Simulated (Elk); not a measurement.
# KF (Carobbiite): convergence and level of theory in optics

Aim: to see which settings the spectrum of KF (Carobbiite) depends on, and what each costs.

Main program and level: Elk 11.2.3 (patched build); DFT, PBE, all-electron APW+lo, Dirac cores, scalar-relativistic bands, independent-particle optical response without local fields.

Report form: the programs' logs are mostly left out.

## Step 1: The structure

The structure is cubic, space group Fm-3m (No. 225). The conventional cell has a = 5.344 Å, b = 5.344 Å, c = 5.344 Å, α = 90.00°, β = 90.00°, γ = 90.00°. Nearest to K lie 6 F at 2.67 Å. Nearest to F lie 6 K at 2.67 Å. Farther neighbours and most contacts between anions are not listed.

## Step 2: Ground state

The self-consistent density comes first; it also tells whether there is a gap, which decides the occupations and the need for a Drude term.

This step: DFT, PBE, all-electron APW+lo, Dirac cores, scalar-relativistic bands, ground state (Elk 11.2.3 (patched build)).

elk.in

```
tasks
  0
  120

xctype
  20

nempty
  14

lorbcnd
  .true.

rgkmax
  7.0

swidth
  0.0018375

maxscl
  100

epsengy
  1e-05

sppath
  './'

avec
  0.000000000000 5.049064746081 5.049064746081
  5.049064746081 0.000000000000 5.049064746081
  5.049064746081 5.049064746081 0.000000000000

atoms
  2
  'K.in'
  1
  0.000000000000 0.000000000000 0.000000000000   0.000 0.000 0.000
  'F.in'
  1
  0.500000000000 0.500000000000 0.500000000000   0.000 0.000 0.000

ngridk
  11 11 11
```

On the command line:

```
> OMP_NUM_THREADS=4 elk
```

Wall time 6.8 s (4 threads of Arm Neoverse V2, shared host); peak memory 0.09 GiB.

Numbers from this step:

```
total energy           : -702.1 Ha
Fermi energy           : -0.3421 eV
DOS at the Fermi level : 2.00e-9 states/eV/cell
gap on the k-mesh      : 6.212 eV
direct gap on the mesh : 6.212 eV
```

There is a gap, 6.21 eV on this mesh (points off the mesh can give less), so no carriers' term is needed.

## Step 3: Independent particles

The spectrum is a sum over vertical transitions between filled and empty bands at the fixed density, so many empty bands are needed.

This step: DFT, PBE, all-electron APW+lo, Dirac cores, scalar-relativistic bands, independent-particle optical response without local fields (Elk 11.2.3 (patched build)).

Edit elk.in of step 2 so:

```diff
@@ -1,4 +1,6 @@
 tasks
-  0
-  120
+  121
+
+optcomp
+  1 1
 
@@ -17,9 +19,7 @@
 swidth
-  0.0018375
+  0.0036749
 
-maxscl
-  100
-
-epsengy
-  1e-05
+wplot
+  400 100 0
+  0.0 0.80849
```

On the command line:

```
> OMP_NUM_THREADS=4 elk
```

It took 1.4 s on 4 threads; peak memory 0.04 GiB.

Numbers from this step:

* electronic dielectric constant ε∞, mean over x, y and z (by symmetry where fewer were run): 1.994
* main peak of Im epsilon, first axis: 21.57 eV

The Im ε, E ∥ x has structure finer than the step of the table below, so its rows give means over 0.5 eV, whole bins alone (the curve runs from 0 to 21.9 eV). Peaks (eV: height): 10.56: 1.90, 12.10: 1.24, 14.03: 1.19, 15.46: 1.01, 16.12: 0.944, 18.92: 2.56, 21.56: 3.01.

Values under the direct gap are tails of Lorentzian lines. Im ε, E ∥ x against photon energy; means over each step:

photon energy (eV), Im ε, E ∥ x and a bar:
```
      0.5       0.00 
      1.0       0.00 
      1.5       0.00 
      2.0       0.00 
      2.5       0.00 
      3.0       0.00 
      3.5       0.01 
      4.0       0.01 
      4.5       0.01 
      5.0       0.01 
      5.5       0.02 
      6.0       0.05 #
      6.5       0.24 ###
      7.0       0.42 #####
      7.5       0.47 #####
      8.0       0.55 ######
      8.5       0.84 ##########
      9.0       1.07 ############
      9.5       1.29 ###############
     10.0       1.48 #################
     10.5       1.59 ##################
     11.0       0.71 ########
     11.5       0.73 ########
     12.0       1.16 #############
     12.5       0.80 #########
     13.0       0.70 ########
     13.5       0.84 ##########
     14.0       0.98 ###########
     14.5       0.68 ########
     15.0       0.73 ########
     15.5       0.80 #########
     16.0       0.74 #########
     16.5       0.60 #######
     17.0       0.51 ######
     17.5       0.52 ######
     18.0       0.89 ##########
     18.5       1.86 #####################
     19.0       2.28 ##########################
     19.5       1.95 ######################
     20.0       1.12 #############
     20.5       0.79 #########
     21.0       1.40 ################
     21.5       2.61 ##############################
```

## Step 4: RPA with local fields

Local fields let the induced charge screen the field inside the cell, which as a rule lowers ε, most along directions where the density is uneven.

This step: DFT, PBE, all-electron APW+lo, Dirac cores, scalar-relativistic bands, RPA, optical limit (Elk 11.2.3 (patched build)).

Edit elk.in of step 3 so:

```diff
@@ -1,3 +1,9 @@
 tasks
-  121
+  320
+
+fxctype
+  1
+
+gmaxrf
+  2.2
```

On the command line:

```
> OMP_NUM_THREADS=4 elk
```

The job ended after 3.7 min (4 threads; peak memory 0.12 GiB).

This step gave:

| Quantity | Value |
| --- | --- |
| electronic dielectric constant ε∞, mean over x, y and z (by symmetry where fewer were run) | 1.846 |
| main peak of Im epsilon, first axis | 10.59 eV |

The runs together. Table of Im ε by photon energy; read off at these points:

| photon energy (eV) | base run | RPA with local fields |
| --- | --- | --- |
| 0.0 | 0 | - |
| 1.0 | 0.00123 | 0.00107 |
| 2.0 | 0.00263 | 0.00229 |
| 3.0 | 0.00446 | 0.00389 |
| 4.0 | 0.00728 | 0.00639 |
| 5.0 | 0.0130 | 0.0115 |
| 6.0 | 0.0433 | 0.0393 |
| 7.0 | 0.513 | 0.468 |
| 8.0 | 0.637 | 0.591 |
| 9.0 | 1.21 | 1.04 |
| 10.0 | 1.51 | 1.29 |
| 10.6 | 1.83 | 1.83 |
| 11.0 | 0.564 | 0.566 |
| 12.0 | 1.16 | 1.06 |
| 13.0 | 0.678 | 0.595 |
| 14.0 | 1.15 | 0.978 |
| 15.0 | 0.761 | 0.710 |
| 16.0 | 0.774 | 0.754 |
| 17.0 | 0.483 | 0.468 |
| 18.0 | 0.910 | 0.464 |
| 19.0 | 2.41 | 1.25 |
| 20.0 | 1.05 | 0.782 |
| 21.0 | 1.18 | 0.333 |
| 21.6 | 2.97 | 0.560 |

ε∞ goes from 1.99 to 1.85, at 28 times the base run's time with the bands' step included (this step alone took 3.7 min, against 1.4 s).

## Step 5: ALDA kernel

The adiabatic LDA kernel adds short-range exchange and correlation to the response; in crystals it binds no excitons.

This step: DFT, PBE, all-electron APW+lo, Dirac cores, scalar-relativistic bands, linear-response TDDFT with the ALDA kernel, optical limit (Elk 11.2.3 (patched build)).

Edit elk.in of step 4 so:

```diff
@@ -4,3 +4,3 @@
 fxctype
-  1
+  3
```

On the command line:

```
> OMP_NUM_THREADS=4 elk
```

Elapsed: 3.9 min, on 4 threads; peak memory 0.12 GiB.

Read-outs, printed or worked out from the files:

| Quantity | Value |
| --- | --- |
| electronic dielectric constant ε∞, mean over x, y and z (by symmetry where fewer were run) | 1.914 |
| main peak of Im epsilon, first axis | 10.54 eV |

The Im ε has structure finer than the step of the table below, so its rows give means over 0.5 eV, whole bins alone (the curve runs from 0.0550 to 21.9 eV). Peaks (eV: height): RPA with local fields 10.62: 1.83, 12.10: 1.18, 13.48: 0.819, 14.03: 1.03, 15.46: 1.04, 16.12: 0.956, 19.03: 1.26; ALDA kernel 9.63: 1.54, 10.07: 1.76, 10.56: 1.80, 12.05: 1.08, 14.03: 1.08, 15.46: 1.02, 18.98: 1.44.

The runs together. Im ε against photon energy; means over each step:

| photon energy (eV) | RPA with local fields | ALDA kernel |
| --- | --- | --- |
| 0.5 | 5.3e-4 | 6.0e-4 |
| 1.0 | 0.00107 | 0.00122 |
| 1.5 | 0.00165 | 0.00189 |
| 2.0 | 0.00229 | 0.00263 |
| 2.5 | 0.00303 | 0.00348 |
| 3.0 | 0.00390 | 0.00450 |
| 3.5 | 0.00499 | 0.00578 |
| 4.0 | 0.00641 | 0.00747 |
| 4.5 | 0.00843 | 0.00989 |
| 5.0 | 0.0116 | 0.0138 |
| 5.5 | 0.0180 | 0.0216 |
| 6.0 | 0.0480 | 0.0589 |
| 6.5 | 0.224 | 0.278 |
| 7.0 | 0.389 | 0.489 |
| 7.5 | 0.427 | 0.543 |
| 8.0 | 0.498 | 0.631 |
| 8.5 | 0.728 | 0.932 |
| 9.0 | 0.924 | 1.15 |
| 9.5 | 1.12 | 1.35 |
| 10.0 | 1.31 | 1.51 |
| 10.5 | 1.53 | 1.52 |
| 11.0 | 0.714 | 0.641 |
| 11.5 | 0.635 | 0.728 |
| 12.0 | 1.08 | 1.03 |
| 12.5 | 0.836 | 0.642 |
| 13.0 | 0.625 | 0.630 |
| 13.5 | 0.739 | 0.778 |
| 14.0 | 0.859 | 0.895 |
| 14.5 | 0.642 | 0.632 |
| 15.0 | 0.673 | 0.667 |
| 15.5 | 0.819 | 0.800 |
| 16.0 | 0.738 | 0.742 |
| 16.5 | 0.632 | 0.640 |
| 17.0 | 0.486 | 0.529 |
| 17.5 | 0.438 | 0.502 |
| 18.0 | 0.480 | 0.594 |
| 18.5 | 0.818 | 1.02 |
| 19.0 | 1.14 | 1.30 |
| 19.5 | 1.05 | 1.15 |
| 20.0 | 0.785 | 0.749 |
| 20.5 | 0.414 | 0.429 |
| 21.0 | 0.364 | 0.402 |
| 21.5 | 0.483 | 0.610 |

Against “RPA with local fields”: ε∞ goes from 1.85 to 1.91 and the main peak goes from 10.6 to 10.5 eV, at about the same cost with the bands' step included (this step alone took 3.9 min, against 3.7 min).

## Step 6: The ladder

Times include the step that made the bands; memory is that of the last step alone.

Times are for 4 threads of Arm Neoverse V2, shared host. The runs compared:

| no. | run | electronic dielectric constant ε∞, mean over x, y and z (by symmetry where fewer were run) | time | memory (GiB) |
| --- | --- | --- | --- | --- |
| 1 | independent particles | 1.994 | 8.2 s | 0.04 |
| 2 | RPA with local fields | 1.846 | 3.8 min | 0.12 |
| 3 | ALDA kernel | 1.914 | 4.1 min | 0.12 |

## Step 7: Outcome

| Item | Value |
| --- | --- |
| electronic dielectric constant ε∞, mean over x, y and z (by symmetry where fewer were run) (independent particles) | 1.99 |
| main peak of Im epsilon, first axis | 21.6 eV |

What this shows: ε∞ moves most in “RPA with local fields” (-7 %) and “ALDA kernel, local fields included” (-4 %). On the mesh the gap is 6.21 eV and the least direct gap 6.21 eV. Across the runs of step 6 the electronic dielectric constant ε∞, mean over x, y and z (by symmetry where fewer were run) runs from 1.85 (RPA with local fields) to 1.99 (independent particles), while the wall time spans a factor of 30. In the base spectrum excitons and phonon-assisted transitions are missing, and so are local fields; PBE gaps are as a rule too small, which pulls the onset down and ε∞ up. The sum runs over mesh points, so small or evenly spaced maxima can still be ripples of the mesh.

[Machine, clock and banner lines and Python warnings are left out of the logs.]

[Logs are printed without paths, hosts, clocks, repeated set-up lines and the standing remarks that a program may print on its own settings, such as how far it seeks lower states.]

[Hosts, paths, dates, database ids (printed as entryN), source tags and the programs' standing remarks are cut or masked in the printed files.]
